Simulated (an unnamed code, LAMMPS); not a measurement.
## Molecular dynamics of a frame of liquid (Na,Cs)(F,Cl) from 1200 K, run at 300 K (84 atoms)

Wanted: a short trajectory of a frame of liquid (Na,Cs)(F,Cl) from 1200 K, run at 300 K (84 atoms) with its pair distributions.

Main program and level: unnamed code; Kohn-Sham DFT, RPBE, PAW (set soft_2), plane waves.

### Step 1. The structure

The cell holds 84 atoms: 18 Na, 24 Cs, 24 F and 18 Cl. Its edges and angles: a = 14.539 Å, b = 14.539 Å, c = 14.539 Å, α = 90.0°, β = 90.0°, γ = 90.0°. 84 atoms (18 Na, 24 Cs, 24 F, 18 Cl) placed at random at 2.54 g/cm³, melted at 1800 K for 10 ps at fixed volume with the Lennard-Jones and Coulomb ion parameters for SPC/E (Joung and Cheatham, J. Phys. Chem. B 112, 9020 (2008)), full charges. Snapshot at the end of a hold of 20 ps at 1200 K and fixed volume.

Before any run, some limits are plain. The network of bonds at the start is that of the classical potential that made the cell, and needn't be the one that DFT or experiment would give. The cell was made at 1200 K but the dynamics is set to 300 K: the trajectory isn't one at 1200 K. The ion parameters were fitted for water, not for melts, so the starting structure of this cell may lie well off the real melt's. The Brillouin zone is sampled at Γ only, in a cell whose shortest periodic width is 15 Å. No spin–orbit coupling is included, so levels derived from the heavy atoms are approximate.

### Step 2. Making the structure

A classical potential makes the cell.

This step: classical MD, Lennard-Jones and Coulomb ion parameters for SPC/E (Joung and Cheatham, J. Phys. Chem. B 112, 9020 (2008)), full charges (LAMMPS 22 Jul 2025 - Update 4).

The input, in.lmp:

```
# melt-quench of Na18Cs24F24Cl18
units metal
atom_style charge
boundary p p p
region box block 0 14.5393 0 14.5393 0 14.5393
create_box 4 box
mass 1 22.9898   # Na
mass 2 132.9055   # Cs
mass 3 18.9984   # F
mass 4 35.4500   # Cl
create_atoms 1 random 18 695943 NULL overlap 2.2 maxtry 2000
create_atoms 2 random 24 695950 NULL overlap 2.2 maxtry 2000
create_atoms 3 random 24 695957 NULL overlap 2.2 maxtry 2000
create_atoms 4 random 18 695964 NULL overlap 2.2 maxtry 2000
pair_style lj/cut/coul/long 9.0
pair_modify mix arithmetic tail yes
pair_coeff 1 1 0.015292 2.1595   # Na
pair_coeff 2 2 0.003897 3.6010   # Cs
pair_coeff 3 3 0.000321 4.0215   # F
pair_coeff 4 4 0.000554 4.8305   # Cl
set type 1 charge 1
set type 2 charge 1
set type 3 charge -1
set type 4 charge -1
kspace_style pppm 1.0e-4
neigh_modify delay 0 every 1 check yes
thermo_style custom step time temp pe press density
thermo_modify norm yes
timestep 0.002
thermo 100
min_style cg
minimize 1e-4 1e-4 200 2000
reset_timestep 0
velocity all create 1800 695944 mom yes dist gaussian
# [... 14 lines left out ...]
compute msd all msd com yes
thermo 2500
fix md all nvt temp 1200 1200 0.2
run 10000 post no
print "== T1200: mean square displacement over the hold $(c_msd[4]:%.2f) A^2"
unfix md
uncompute msd
write_dump all custom T1200.dump id type xs ys zs modify sort id
```

On the command line:

```console
> lmp -in in.lmp -log none -nocite
```

Numbers of over 12 decimals in the logs are rounded to 6 here.

What it wrote:

```text
LAMMPS (22 Jul 2025 - Update 4)
Created orthogonal box = (0 0 0) to (14.5393 14.5393 14.5393)
Created 18 atoms
Created 24 atoms
Created 24 atoms
Created 18 atoms
PPPM initialization ...
  G vector (1/distance) = 0.30957657
  grid = 10 10 10
  estimated relative force accuracy = 6.5905712e-05
   Step          Time           Temp          PotEng         Press         Density
         0   0              0             -0.44715149     187011.11      2.5380228
        91   0.182          0             -3.8992705     -6182.3293      2.5380228
Loop for 91 steps with 84 atoms
Minimization stats:
  Stopping criterion = energy tolerance
[... 18 lines left out ...]
Loop for 5000 steps with 84 atoms
   Step          Time           Temp          PotEng         Press         Density
[... 5 lines left out ...]
Loop for 2500 steps with 84 atoms
   Step          Time           Temp          PotEng         Press         Density
[... 2 lines left out ...]
     12500   25             945.50936     -3.7909029     -1443.1748      2.5380228
     15000   30             1267.4369     -3.7552247      9518.341       2.5380228
     17500   35             928.88698     -3.751143      -2088.6155      2.5380228
     18500   37             1509.7285     -3.7618235     -5004.9363      2.5380228
Loop for 10000 steps with 84 atoms
== T1200: mean square displacement over the hold 52.80 A^2
```

### Step 3. Dynamics started at 300 K

A Nosé–Hoover thermostat steers the temperature while disturbing the dynamics little. The time step is 1.0 fs.

The input, input.yaml:

```yaml
crystal:
  lattice:
    - [14.5393, 0.0, 0.0]
    - [0.0, 14.5393, 0.0]
    - [0.0, 0.0, 14.5393]
  atoms:
    - { symbol: Na, position: [0.14345, 0.1698, 0.34069] }
    - { symbol: Na, position: [0.57634, 0.34944, 0.44028] }
    - { symbol: Na, position: [0.55452, 0.88451, 0.6204] }
    - { symbol: Na, position: [0.58787, 0.63696, 0.8076] }
    - { symbol: Na, position: [0.37002, 0.18837, 0.31716] }
    - { symbol: Na, position: [0.01562, 0.36622, 0.52734] }
    - { symbol: Na, position: [0.27705, 0.48407, 0.38103] }
    - { symbol: Na, position: [0.89576, 0.21442, 0.86125] }
    - { symbol: Na, position: [0.06755, 0.33429, 0.18025] }
    - { symbol: Na, position: [0.11453, 0.81307, 0.9753] }
    - { symbol: Na, position: [0.27467, 0.68131, 0.84162] }
    - { symbol: Na, position: [0.09148, 0.1336, 0.0267] }
    - { symbol: Na, position: [0.41588, 0.712, 0.4718] }
    - { symbol: Na, position: [0.03136, 0.12268, 0.53675] }
    - { symbol: Na, position: [0.14998, 0.72157, 0.62359] }
    - { symbol: Na, position: [0.77025, 0.2042, 0.56161] }
    - { symbol: Na, position: [0.27169, 0.30994, 0.54632] }
    - { symbol: Na, position: [0.23373, 0.65559, 0.12546] }
    - { symbol: Cs, position: [0.28465, 0.37392, 0.16595] }
    - { symbol: Cs, position: [0.55505, 0.57865, 0.19941] }
    - { symbol: Cs, position: [0.01243, 0.94744, 0.80784] }
    - { symbol: Cs, position: [0.17113, 0.27214, 0.83023] }
    - { symbol: Cs, position: [0.85124, 0.84102, 0.49076] }
    - { symbol: Cs, position: [0.25881, 0.98734, 0.75687] }
    - { symbol: Cs, position: [0.65755, 0.90534, 0.09819] }
    - { symbol: Cs, position: [0.30825, 0.87359, 0.29012] }
    - { symbol: Cs, position: [0.07666, 0.55934, 0.92942] }
    - { symbol: Cs, position: [0.7031, 0.54857, 0.46928] }
    - { symbol: Cs, position: [0.5106, 0.17145, 0.67532] }
    - { symbol: Cs, position: [0.72133, 0.40191, 0.96378] }
    - { symbol: Cs, position: [0.82134, 0.41624, 0.24185] }
    - { symbol: Cs, position: [0.07311, 0.58586, 0.32317] }
    - { symbol: Cs, position: [0.58879, 0.00478, 0.35551] }
    - { symbol: Cs, position: [0.43824, 0.45574, 0.69611] }
    - { symbol: Cs, position: [0.34146, 0.97964, 0.05583] }
    - { symbol: Cs, position: [0.80868, 0.7121, 0.77636] }
    - { symbol: Cs, position: [0.87979, 0.7309, 0.16042] }
    - { symbol: Cs, position: [0.07276, 0.92425, 0.34495] }
    - { symbol: Cs, position: [0.88372, 0.14804, 0.2456] }
    - { symbol: Cs, position: [0.44583, 0.85468, 0.8607] }
    - { symbol: Cs, position: [0.5195, 0.16745, 0.08868] }
    - { symbol: Cs, position: [0.30869, 0.99704, 0.52552] }
    - { symbol: F, position: [0.13228, 0.23994, 0.50026] }
    - { symbol: F, position: [0.09267, 0.76142, 0.20183] }
    - { symbol: F, position: [0.13001, 0.49143, 0.12924] }
    - { symbol: F, position: [0.73452, 0.54624, 0.82344] }
    - { symbol: F, position: [0.94054, 0.24912, 0.64461] }
    - { symbol: F, position: [0.19223, 0.68821, 0.97774] }
    - { symbol: F, position: [0.27107, 0.31724, 0.36293] }
    - { symbol: F, position: [0.46342, 0.8889, 0.47571] }
    - { symbol: F, position: [0.2076, 0.80945, 0.77979] }
    - { symbol: F, position: [0.94165, 0.05993, 0.41945] }
    - { symbol: F, position: [0.29437, 0.56024, 0.24123] }
    - { symbol: F, position: [0.43922, 0.02992, 0.228] }
    - { symbol: F, position: [0.73528, 0.55159, 0.13399] }
    - { symbol: F, position: [0.43046, 0.67643, 0.78897] }
    - { symbol: F, position: [0.44893, 0.31561, 0.55709] }
    - { symbol: F, position: [0.52784, 0.00352, 0.9902] }
    - { symbol: F, position: [0.09898, 0.17114, 0.18565] }
    - { symbol: F, position: [0.10343, 0.00373, 0.6355] }
    - { symbol: F, position: [0.44133, 0.96824, 0.68577] }
    - { symbol: F, position: [0.76511, 0.36527, 0.45932] }
    - { symbol: F, position: [0.92988, 0.07253, 0.92597] }
    - { symbol: F, position: [0.77587, 0.27652, 0.13917] }
    - { symbol: F, position: [0.14852, 0.98852, 0.9558] }
    - { symbol: F, position: [0.21999, 0.04294, 0.36242] }
    - { symbol: Cl, position: [0.86989, 0.65382, 0.36677] }
    - { symbol: Cl, position: [0.18657, 0.50053, 0.53297] }
    - { symbol: Cl, position: [0.42306, 0.75238, 0.09416] }
    - { symbol: Cl, position: [0.61204, 0.2717, 0.8445] }
    - { symbol: Cl, position: [0.77139, 0.93761, 0.29762] }
    - { symbol: Cl, position: [0.23115, 0.78108, 0.46008] }
    - { symbol: Cl, position: [0.66596, 0.79496, 0.91222] }
    - { symbol: Cl, position: [0.6848, 0.01873, 0.5645] }
    - { symbol: Cl, position: [0.94752, 0.71703, 0.93077] }
    - { symbol: Cl, position: [0.99827, 0.33678, 0.34123] }
    - { symbol: Cl, position: [0.28953, 0.18312, 0.70441] }
    - { symbol: Cl, position: [0.25824, 0.48504, 0.82318] }
    - { symbol: Cl, position: [0.99246, 0.79021, 0.65658] }
    - { symbol: Cl, position: [0.29207, 0.19515, 0.03772] }
    - { symbol: Cl, position: [0.9966, 0.31873, 0.96083] }
    - { symbol: Cl, position: [0.64502, 0.67731, 0.61918] }
    - { symbol: Cl, position: [0.50414, 0.53101, 0.4127] }
    - { symbol: Cl, position: [0.50802, 0.29154, 0.28429] }
kpoints:
  mp_grid: { grid: [1, 1, 1] }
hamiltonian:
  xc: rpbe
scf:
  occupations: { method: fixed }
output:
  forces: true
md:
  timestep: 1.0
  n_steps: 68
  ensemble: nvt_nose_hoover
  temperature: 300
  initial_velocities: maxwell_boltzmann
  seed: 3417
```

On the command line:

```console
> dft run input.yaml --threads 4 --pin off --max-ram 8192MiB --backend cpu --events-out ev --progress --plain --runs-dir out
```

What it wrote:

```text
Warning: md: disabling space-group detection — thermal motion breaks the input geometry's symmetry, so no spatial operation reduces the k-mesh or symmetrises the density; time reversal is kept, so that k and −k are solved as one point where they differ and the mesh holds both, and exact exchange and, on two spinor components, a DFT+U term hold to it where the run has them: [...]
Engine: dft, aarch64-unknown-linux-gnu
Pseudopotentials: kind: paw
Pseudopotential: Na, paw, valence charge 9, recommended cutoff 420 eV (normal), Na.paw
Pseudopotential: Cs, paw, valence charge 9, recommended cutoff 420 eV (normal), Cs.paw
Pseudopotential: F, paw, valence charge 7, recommended cutoff 420 eV (normal), F.paw
Pseudopotential: Cl, paw, valence charge 7, recommended cutoff 420 eV (normal), Cl.paw
Functional definition: RPBE
  parameter kappa = 0.804
  parameter beta = 0.066725
  exchange = rpbe_x(kappa = kappa, mu = beta*pi^2/3)
  correlation = pbe_c(beta = beta)
Crystal: 84 atoms, lattice volume = 3073.481 Å³
Basis set: ecut = 420 eV, 60245 PW (Γ), exchange–correlation on 200×200×200 points (8 copies of the dense FFT grid, shifted against one another)
Bands: 420, of which v1, the nominal top of the filled ones, is band 336 counted from 1 (335 counted from 0)
Symmetry: 1 space group operations
k-points: 1
Non-local potential: Na, projectors of the file, l = 0: 3, l = 1: 2, l = 2: 1
Non-local potential: Cs, projectors of the file, l = 0: 3, l = 1: 2, l = 2: 2, l = 3: 2
Non-local potential: F, projectors of the file, l = 0: 2, l = 1: 2, l = 2: 1
Non-local potential: Cl, projectors of the file, l = 0: 2, l = 1: 2, l = 2: 2
PAW form: soft (Blöchl's): semilocal exchange-correlation on the pseudo side does not see the compensation charge
PAW frozen core: Na, regenerated for the run's functional, and the local potential with it (the file was generated under x = pbe(κ = 0.804, μ = 0.219515), c = pbe(β = 0.066725))
PAW frozen core: Cs, regenerated for the run's functional, and the local potential with it (the file was generated under x = pbe(κ = 0.804, μ = 0.219515), c = pbe(β = 0.066725))
PAW frozen core: F, regenerated for the run's functional, and the local potential with it (the file was generated under x = pbe(κ = 0.804, μ = 0.219515), c = pbe(β = 0.066725))
PAW frozen core: Cl, regenerated for the run's functional, and the local potential with it (the file was generated under x = pbe(κ = 0.804, μ = 0.219515), c = pbe(β = 0.066725))
PAW one-centre angular grid: Na, 110 points (default); XC on 64 Gauss nodes
PAW one-centre angular grid: Cs, 194 points (default); XC on 64 Gauss nodes
PAW one-centre angular grid: F, 110 points (default); XC on 64 Gauss nodes
PAW one-centre angular grid: Cl, 110 points (default); XC on 64 Gauss nodes
Initial density: superposition of atomic densities (neutral atoms: chi_scale 0, normalization atom), corrected by the library's trained network
Initial wavefunctions: pseudopotential atomic-orbital guess
Functional: x = rpbe, c = pbe(β = 0.066725)
SCF iter   1: F=—  HF=-202193.257025 eV  |F-HF|=—  |Δ(HF+E_count)|=         —  Δρ=2.76e-3  dr2=3.50e-1  ethr=1.77e-3  ⟨swp⟩=6.0  Hψ=1347  notcnv=0  defer=80
preconditioner: auto → Resta (q_TF=auto, 2.118 Å⁻¹)  ε∞=2.8  [insulator: Δε(μ)=3.095 eV  Ē_g=10.238 eV  n_scr=484 (ndim 8)  ℏωp=13.9 eV  f_vac=0.285  ε∞_Penn≈2.8]
SCF iter   2: F=—  HF=-202193.192116 eV  |F-HF|=—  |Δ(HF+E_count)|=   6.49e-2  Δρ=1.52e-3  dr2=7.56e-2  ethr=5.21e-5  ⟨swp⟩=2.0  Hψ=713  notcnv=0  defer=82
SCF iter   3: F=—  HF=-202193.180260 eV  |F-HF|=—  |Δ(HF+E_count)|=   1.19e-2  Δρ=7.10e-4  dr2=2.78e-2  ethr=1.13e-5  ⟨swp⟩=3.0  Hψ=611  notcnv=0  defer=82
SCF iter   4: F=—  HF=-202193.173324 eV  |F-HF|=—  |Δ(HF+E_count)|=   6.94e-3  Δρ=2.17e-4  dr2=2.74e-3  ethr=4.14e-6  ⟨swp⟩=3.0  Hψ=570  notcnv=0  defer=82
[...]
md step     5: t =     5.00 fs  T =   306.9 K  F+E_penalty+E_count = -202193.24317666 eV  E_kin = 3.292647 eV  conserved = -202189.95050097 eV  (2 SCF iters)
md step     7: t =     7.00 fs  T =   314.0 K  F+E_penalty+E_count = -202193.31941408 eV  E_kin = 3.368789 eV  conserved = -202189.95050802 eV  (2 SCF iters)
md step     9: t =     9.00 fs  T =   323.5 K  F+E_penalty+E_count = -202193.42158421 eV  E_kin = 3.470721 eV  conserved = -202189.95052419 eV  (2 SCF iters)
md step    11: t =    11.00 fs  T =   335.3 K  F+E_penalty+E_count = -202193.54851214 eV  E_kin = 3.597168 eV  conserved = -202189.95055102 eV  (2 SCF iters)
md step    13: t =    13.00 fs  T =   349.2 K  F+E_penalty+E_count = -202193.69850282 eV  E_kin = 3.746308 eV  conserved = -202189.95058168 eV  (2 SCF iters)
md step    15: t =    15.00 fs  T =   365.0 K  F+E_penalty+E_count = -202193.86937234 eV  E_kin = 3.915774 eV  conserved = -202189.95062069 eV  (2 SCF iters)
md step    17: t =    17.00 fs  T =   382.4 K  F+E_penalty+E_count = -202194.05851011 eV  E_kin = 4.102737 eV  conserved = -202189.95066543 eV  (2 SCF iters)
md step    19: t =    19.00 fs  T =   401.2 K  F+E_penalty+E_count = -202194.26297157 eV  E_kin = 4.303978 eV  conserved = -202189.95071689 eV  (2 SCF iters)
md step    21: t =    21.00 fs  T =   420.9 K  F+E_penalty+E_count = -202194.47959472 eV  E_kin = 4.516016 eV  conserved = -202189.95077099 eV  (4 SCF iters)
md step    23: t =    23.00 fs  T =   441.4 K  F+E_penalty+E_count = -202194.70512801 eV  E_kin = 4.735231 eV  conserved = -202189.95082011 eV  (4 SCF iters)
md step    25: t =    25.00 fs  T =   462.1 K  F+E_penalty+E_count = -202194.93635808 eV  E_kin = 4.957975 eV  conserved = -202189.95087467 eV  (3 SCF iters)
[...]
md step    61: t =    61.00 fs  T =   590.6 K  F+E_penalty+E_count = -202197.20648083 eV  E_kin = 6.335846 eV  conserved = -202189.95121748 eV  (3 SCF iters)
md step    63: t =    63.00 fs  T =   579.9 K  F+E_penalty+E_count = -202197.16801647 eV  E_kin = 6.221407 eV  conserved = -202189.95113290 eV  (3 SCF iters)
md step    65: t =    65.00 fs  T =   569.5 K  F+E_penalty+E_count = -202197.12975908 eV  E_kin = 6.109702 eV  conserved = -202189.95103544 eV  (2 SCF iters)
md step    67: t =    67.00 fs  T =   560.0 K  F+E_penalty+E_count = -202197.09826282 eV  E_kin = 6.007752 eV  conserved = -202189.95094783 eV  (3 SCF iters)
md step    68: t =    68.00 fs  T =   555.7 K  F+E_penalty+E_count = -202197.08693367 eV  E_kin = 5.962391 eV  conserved = -202189.95091691 eV  (7 SCF iters)
SCF converged after 7 iterations
Free energy (F): -202197.086934 eV
Harris-Foulkes:  -202197.086934 eV  (|F-HF|=3.46e-8)
Internal energy: -202197.086934 eV  (E = F + TS)
E sigma→0 (E₀):  -202197.086934 eV
Fermi energy:    0.833694 eV
--- Per-component energies (eV) ---
  E_band       = -7298.406324
  E_kinetic    = 13497.890665
  E_local      = -71120.436919  (includes V_loc(G=0)·N_el)
  E_nonlocal   = 5012.011850
  E_hartree    = 28329.493644
  E_xc         = -8823.119750
  E_vxc        = -8663.538634  (∫ρ·V_xc dr)
  E_paw        = -143360.749156  (= ΣΔE_a)
  E_vpaw       = -2683.357456  (= ΣTr[D̂ρ^β])
  E_aug_tail   = 0.050263  (compensation charges beyond the density's cutoff)
  E_ewald      = -25729.210331
  E_core_change = -3.017200  (= ΣΔE_core)
  E_smearing   = -0.000000  (= −TS)
  E_closure    = 0.000000  (closes the sum)
  Σ components = -202197.086934   (vs F -202197.086934, Δ=0.00e0)
--- Forces (eV/Å), atoms counted from 1 ---
  atom   1  Na     0.04767015    -0.26750325    -0.23548621
  atom   2  Na     0.53490549     0.08412090    -0.42597524
  atom   3  Na     0.17018942    -0.17422505     0.26299833
  atom   4  Na    -0.17837955    -0.58066109    -0.00643633
  atom   5  Na    -0.28949897     0.49227537     0.46657069
  atom   6  Na     0.53583856     0.08093547    -0.63687415
  atom   7  Na    -0.35577991    -0.04307910     0.48005178
  atom   8  Na     0.12184651    -0.12140817     0.52161399
  atom   9  Na    -0.46505340    -1.02279081     0.08563738
  atom  10  Na     0.58478888    -0.25150798     0.37996029
  atom  11  Na     0.06413656    -0.02498404     0.15214754
  atom  12  Na     0.08671345     0.19599703     0.34860087
  atom  13  Na    -0.31569840    -0.81318641     0.33194749
  atom  14  Na     0.26212622    -0.34516629    -0.28607945
[...]
atom  83  Cl     0.88664376     0.11709908     0.20701992
  atom  84  Cl    -0.33797900     0.02748064     0.01707572
  max |Σ_I F_I| component: 1.58e-4 eV/Å
--- MD trajectory: 68 steps, t = 0.0 → 68.0 fs ---
  final state: T = 555.7 K   F+E_penalty+E_count = -202197.08693367 eV   E_kin = 5.962391 eV
  conserved energy: peak-to-peak 9.130e-4 eV (1.087e-5 eV/atom) over 68.0 fs
```

The job ended after 17 min (4 threads of Arm Neoverse V2, shared host; peak memory 3.7 GiB).

The column dr2 measures how far the density is from self-consistency, as an energy; F and HF (Harris–Foulkes) agree once it is small.

The program notes that it switched symmetry off.

The trajectory, sampled:

```tsv
time (fs)	T (K)	potential (meV/atom)	conserved (meV/atom)
0.0	300	0.0	0.00
5.0	307	-0.9	0.00
9.0	324	-3.0	0.00
14.0	357	-7.3	0.00
18.0	392	-11.8	0.00
23.0	441	-18.3	0.00
27.0	483	-23.8	0.00
32.0	533	-30.7	-0.01
36.0	568	-35.9	-0.01
41.0	603	-41.5	-0.01
45.0	621	-45.0	-0.01
50.0	628	-47.8	-0.01
54.0	621	-48.7	-0.01
59.0	601	-48.4	-0.01
63.0	580	-47.6	-0.01
68.0	556	-46.6	0.00
```

Mean square displacement from the first frame to the last: Na 0.18 Å², Cs 0.025 Å², F 0.22 Å², Cl 0.20 Å².

Mean square displacement against time lag:

```tsv
time lag (fs)	Cl (Å²)	Cs (Å²)	F (Å²)	Na (Å²)
1.0	5.1e-5	6.1e-6	6.6e-5	5.2e-5
3.0	4.6e-4	5.5e-5	5.9e-4	4.7e-4
5.0	0.00128	1.5e-4	0.00165	0.00131
7.0	0.00253	3.0e-4	0.00325	0.00257
10.0	0.00519	6.2e-4	0.00664	0.00525
13.0	0.00881	0.00104	0.0112	0.00888
14.0	0.0102	0.00121	0.0130	0.0103
17.0	0.0151	0.00179	0.0191	0.0152
20.0	0.0210	0.00247	0.0264	0.0209
21.0	0.0231	0.00273	0.0290	0.0230
24.0	0.0302	0.00356	0.0376	0.0299
27.0	0.0382	0.00450	0.0471	0.0376
29.0	0.0440	0.00518	0.0540	0.0432
31.0	0.0502	0.00591	0.0612	0.0490
34.0	0.0600	0.00708	0.0726	0.0584
```

Over the second half of 68 fs the temperature averages 598 K with swings of 24 K r.m.s. The conserved energy stays within 0.011 meV/atom, peak to peak. From first frame to last F has the largest mean square displacement, 0.22 Å² at the end; the farthest move is 0.88 Å. The mean temperature of 598 K lies well off the 300 K of the input, so the thermostat hasn't yet brought the run to equilibrium. The run spans 0.07 ps, too short for its means to be equilibrium values.

(Part 1 of 2 ends here.)

[Logs are printed without paths, hosts, clocks, repeated set-up lines and the standing remarks that a program may print on its own settings, such as how far it seeks lower states.]

[Hosts, paths, dates, database ids (printed as entryN), source tags and the programs' standing remarks are cut or masked in the printed files.]
